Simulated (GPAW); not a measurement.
## TiO2 (Rutile): accuracy against cost in an optics calculation

Aim: the k-mesh of the sum at mesh points that the static response and the spectrum of TiO2 (Rutile) need.

Method: DFT, PBE, plane-wave PAW (GPAW data sets), scalar-relativistic, RPA, optical limit, in GPAW 26.7.0.

## (1) Starting point

The structure is tetragonal, space group P4_2/mnm (No. 136). The conventional cell has a = 4.592 Å, b = 4.592 Å, c = 2.957 Å, α = 90.00°, β = 90.00°, γ = 90.00°. Ti has 6 O at 1.95 to 1.98 Å nearest. Nearest to O lie 3 Ti at 1.95 to 1.98 Å. Farther neighbours and most contacts between anions are not listed.

## (2) Ground state

The self-consistent density comes first; it also tells whether there is a gap, which decides the occupations and the need for a Drude term.

gs.py

```python
from ase import Atoms
from ase.dft.bandgap import bandgap
from gpaw import GPAW, PW, FermiDirac

atoms = Atoms(['Ti', 'Ti', 'O', 'O', 'O', 'O'],
              cell=[[4.592200000000, 0.000000000000, 0.000000000000],
                    [0.000000000000, 4.592200000000, 0.000000000000],
                    [0.000000000000, 0.000000000000, 2.957400000000]],
              scaled_positions=[[0.500000000000, 0.500000000000, 0.500000000000],
                                [0.000000000000, 0.000000000000, 0.000000000000],
                                [0.804960000000, 0.195040000000, 0.500000000000],
                                [0.695040000000, 0.695040000000, 0.000000000000],
                                [0.195040000000, 0.804960000000, 0.500000000000],
                                [0.304960000000, 0.304960000000, 0.000000000000]],
              pbc=[True, True, True])
atoms.calc = GPAW(mode=PW(550), xc='PBE', kpts={'size': (5, 5, 8), 'gamma': True},
                  occupations=FermiDirac(0.05), maxiter=150, txt='gs.txt')
print('energy (eV)', atoms.get_potential_energy())
print('Fermi level (eV)', atoms.calc.get_fermi_level())
print('valence electrons', atoms.calc.get_number_of_electrons())
print('gap (eV)', bandgap(atoms.calc, output=None)[0])
print('direct gap (eV)', bandgap(atoms.calc, direct=True, output=None)[0])
atoms.calc.write('gs.gpw')
```

Command:

```
> OMP_NUM_THREADS=1 python gs.py
```

Numbers of over 12 decimals in the logs are rounded to 6 here.

Log:

```text
__  _  _
 | _ |_)|_||  |
 |__||  | ||/\| - 26.7.0

Versions:
  Python: 3.12.14
  ASE:    3.29.0
  Numpy:  2.5.5
  Scipy:  1.18.1
  Libxc:  7.0.0

Input parameters:
  mode=PW(ecut=550.0),
  kpts=MonkhorstPack(size=(5, 5, 8), gamma=True),
  maxiter=150,
  occupations=Occupations(name='fermi-dirac', width=0.05, fixmagmom=False),
  xc=XC(name='PBE')

Diagonalizing LCAO Hamiltonian
Converting LCAO to pw mode
[...]
|         16 |         1.830 |     2.000 |
|         17 |         3.102 |     2.000 |
[...]
|         31 |        12.321 |     0.000 |
|         32 |        13.489 |     0.000 |

Gap: 1.906 eV
Transition (v -> c):
  (s=0, k=0, n=23, [0.00, 0.00, 0.00]) -> (s=0, k=0, n=24, [0.00, 0.00, 0.00])
No difference between direct/indirect transitions

--- standard output ---
energy (eV) -51.383396
Fermi level (eV) 6.557455
valence electrons 48.0
gap (eV) 1.906112
direct gap (eV) 1.906112
[key lines of the parts left out:]
Converged in 12 steps
Free energy:     -51.383396
dipole moment: (-14.812404, -14.812404, -26.148411)  # |e|*Ang
```

Wall time 45 s (1 thread of Arm Neoverse V2, shared host); peak memory 0.2 GiB.

There is a gap, 1.91 eV on this mesh (points off the mesh can give less), so no carriers' term is needed.

## (3) Bands for the response

At the fixed density, many empty bands are solved on the mesh of the response, since the spectrum sums over them.

nscf.py

```python
from ase.dft.bandgap import bandgap
from gpaw import GPAW, FermiDirac

calc = GPAW('gs.gpw').fixed_density(kpts={'size': (7, 7, 11), 'gamma': True}, nbands=65, convergence={'bands': 59},
                                    occupations=FermiDirac(0.001), txt='nscf.txt')
print('gap (eV)', bandgap(calc, output=None)[0])
print('direct gap (eV)', bandgap(calc, direct=True, output=None)[0])
print('top band over the Fermi level (eV)', min(calc.get_eigenvalues(kpt=k)[58] for k in range(len(calc.get_ibz_k_points()))) - calc.get_fermi_level())
calc.write('full.gpw', mode='all')
```

Command:

```
> OMP_NUM_THREADS=1 python nscf.py
```

Log:

```text
Diagonalizing LCAO Hamiltonian
Converting LCAO to pw mode
convergence criteria:
- Maximum integral of absolute [eigenst]ate change: 4e-08 eV^2 / valence electron
maximum number of iterations: 150

SCF iterations
|iter     |      energy | eigst |  dens |
|iter:   1||             | +2.93 |       |
|iter:   2||             | +1.72 |       |
|iter:   3||             | +0.40 |       |
[...]
|iter:  10||             | -6.13 |       |
|iter:  11||             | -6.91 |       |
|iter:  12||             | -7.50c|       |
SCF steps: 12
  __  _  _
 | _ |_)|_||  |
 |__||  | ||/\| - 26.7.0

Versions:
  Python: 3.12.14
  ASE:    3.29.0
  Numpy:  2.5.5
  Scipy:  1.18.1
  Libxc:  7.0.0

Input parameters:
  mode=PW(ecut=550.0),
  convergence={'bands': 59},
  gpts=array([25, 25, 16]),
  kpts=MonkhorstPack(size=(7, 7, 11), gamma=True),
  maxiter=150,
  nbands=65,
  occupations=Occupations(name='fermi-dirac', width=0.001, fixmagmom=False),
  parallel={},
  xc=XC(name='PBE')

--- standard output ---
gap (eV) 1.906112
direct gap (eV) 1.906112
top band over the Fermi level (eV) 29.836009
```

Wall time 2.9 min (1 thread); peak memory 0.4 GiB.

## (4) Dielectric function, RPA

Local fields let the induced charge screen the field inside the cell, which as a rule lowers ε, most along directions where the density is uneven.

df.py

```python
from gpaw.response.df import DielectricFunction

df = DielectricFunction('full.gpw', frequencies={'type': 'nonlinear', 'domega0': 0.03, 'omega2': 8},
                        ecut=70,
                        eta=0.12,
                        nbands=59,
                        txt='df.txt')
for direction in ['x', 'z']:
    df.get_dielectric_function(xc='RPA', direction=direction, filename=f'df_{direction}.csv')
```

Command:

```
> OMP_NUM_THREADS=1 python df.py
```

Log:

```text
Using integrator: PointIntegrator
NonLinearFrequencyDescriptor(from 0.000 to 90.926 eV, 532 points)
Nonperiodic BCs:  [False False False]
Using integrator: PointIntegrator
NonLinearFrequencyDescriptor(from 0.000 to 90.926 eV, 532 points)
Nonperiodic BCs:  [False False False]

Calculating chi0 body with:
    Ground state adapter containing:
    Number of spins: 1
    Number of kpoints: 539
    Number of irreducible kpoints: 96
    Number of completely occupied states: 24
    Number of partially occupied states: 24

    Linear response parametrization:
    q_c: [0.0, 0.0, 0.0]
[...]
Calculating chi0 optical extensions with:
    Ground state adapter containing:
    Number of spins: 1
    Number of kpoints: 539
    Number of irreducible kpoints: 96
    Number of completely occupied states: 24
    Number of partially occupied states: 24

    Linear response parametrization:
    Number of frequency points: 532
    Planewave cutoff: 70.0
    Number of bands: 59
    Number of planewaves: 73
    Broadening (eta): 0.12
Integrating chi0 head and wings.

Symmetries of q_c:
    Direct symmetries (Uq -> q): 8
    Indirect symmetries (TUq -> q): 0
In total 8 allowed symmetries.

96 groups of equivalent kpoints. 82.189239% reduction.

Integral kind: spectral function wings
```

Wall time 29 s (1 thread); peak memory 0.38 GiB.

Values under the direct gap are tails of Lorentzian lines. The Im ε by photon energy; read off at these points:

```
photon energy (eV)   E ∥ x   E ∥ z
              0.00       0       0
              0.50  0.0335  0.0424
              1.00  0.0761  0.0966
              1.50   0.146   0.186
              2.00   0.322   0.403
              2.50    1.20    1.86
              3.00    7.23    8.13
              3.50    7.53    10.0
              3.72    7.57    10.4
              3.81    7.74    10.4
              4.00    6.97    9.79
              4.50    7.92    7.29
              5.00    5.28    4.87
              5.50    3.71    3.58
              6.00    3.28    4.81
              6.50    3.68    4.94
              7.00    5.00    6.50
              7.44    5.84    12.0
              7.50    6.13    11.9
              8.00    4.94    7.00
              8.50    3.58    5.41
              9.00    1.92    3.65
              9.50    1.81    2.78
             10.00    1.77    1.59
             10.50    1.38    1.08
             11.00    1.30   0.854
             11.50    1.19   0.607
             12.00    1.07   0.467
             12.50    1.03   0.697
             13.00    1.55   0.906
             13.25    1.88   0.660
             13.50    1.34   0.694
```

## (5) K-mesh of the sum at mesh points

A plain sum over mesh points converges slowly, because sharp features of the joint density of states are sampled at few places.

Changes to df.py since step 4:

```diff
@@ -7,3 +7,3 @@
                         txt='df.txt')
-for direction in ['x', 'z']:
+for direction in ['x']:
     df.get_dielectric_function(xc='RPA', direction=direction, filename=f'df_{direction}.csv')
```

Each run of this series follows a band step on its own mesh, and only the first axis is run.

```
k-mesh of the sum at mesh points  electronic dielectric constant ε∞ along x  against the last (%)  curve against the last (%)     time  memory (GiB)
                           3×3×5                                      6.671                 +2.74                        15.6     27 s          0.36
                           4×4×6                                       6.55                 +0.87                         9.9     62 s          0.37
                           5×5×7                                       6.51                 +0.26                         7.9     78 s          0.37
                           5×5×8                                      6.506                 +0.20                         5.6    100 s          0.37
                           6×6×9                                      6.496                 +0.04                         4.3  2.3 min          0.38
                          7×7×11                                      6.495                 +0.02                         3.6  3.4 min          0.38
                          9×9×13                                      6.493                 +0.00                         0.0  6.2 min           0.4
```

The curve's departure is the area between Im ε of a run and of the last, over the area under the last, as far as both reach. Times are for 1 thread of Arm Neoverse V2, shared host, the bands' step included.

The Im ε has structure finer than the step of the table below, so its rows give means over 0.5 eV, whole bins alone (the curve runs from 0 to 14.0 eV). Peaks (eV: height): 3×3×5 2.98: 8.60, 3.94: 11.6, 7.32: 5.82, 13.08: 2.62; 5×5×8 2.98: 7.30, 3.59: 7.74, 4.47: 8.68, 7.55: 6.63; 9×9×13 3.55: 7.73, 7.55: 6.11.

The runs together. Im ε against photon energy; means over each step:

```csv
photon energy (eV),3×3×5,5×5×8,9×9×13
0.5,0.0372,0.0342,0.0338
1.0,0.0856,0.0780,0.0770
1.5,0.171,0.152,0.149
2.0,0.430,0.373,0.339
2.5,2.30,1.46,1.41
3.0,6.42,6.12,6.11
3.5,6.40,7.50,7.38
4.0,9.26,6.73,7.20
4.5,6.65,7.75,7.22
5.0,4.80,5.03,5.25
5.5,3.36,3.67,3.69
6.0,3.74,3.41,3.31
6.5,3.62,3.78,3.77
7.0,5.31,4.74,4.94
7.5,5.32,5.89,5.73
8.0,4.79,4.94,4.92
8.5,4.21,3.57,3.61
9.0,1.88,2.02,2.07
9.5,1.54,1.91,1.83
10.0,1.82,1.65,1.70
10.5,1.23,1.39,1.32
11.0,1.33,1.12,1.27
11.5,1.46,1.30,1.18
12.0,0.822,1.11,1.16
12.5,1.09,1.16,1.16
13.0,2.01,1.56,1.53
13.5,1.16,1.43,1.43
```

From 4×4×6 on, the result stays within 1 % of the last run, at 17 % of its time. The whole curve is within 5 % from 6×6×9 on.

## (6) Summary of results

```yaml
k_mesh_of_the_sum_at_mesh_points: 4×4×6 (6.550, 62 s)
```

In words: Settings that hold the static response within 1 %: k-mesh of the sum at mesh points: 4×4×6. The cheapest run is off by 2.7 %. For the whole curve within 5 %: k-mesh of the sum at mesh points: 6×6×9. The other settings weren't varied here. Convergence concerns the numerics only. Excitons and phonon-assisted transitions are missing; PBE gaps are as a rule too small, which pulls the onset down and ε∞ up. The sum runs over mesh points, so small or evenly spaced maxima can still be ripples of the mesh. In this version of GPAW the matrix elements of the optical limit are incomplete, which can lower ε − 1 by up to a tenth where first-row anions or d states rule, and shift it by more in d metals.

[Machine, clock and banner lines and Python warnings are left out of the logs.]

[Logs are printed without paths, hosts, clocks, repeated set-up lines and the standing remarks that a program may print on its own settings, such as how far it seeks lower states.]

[Hosts, paths, dates, database ids (printed as entryN), source tags and the programs' standing remarks are cut or masked in the printed files.]
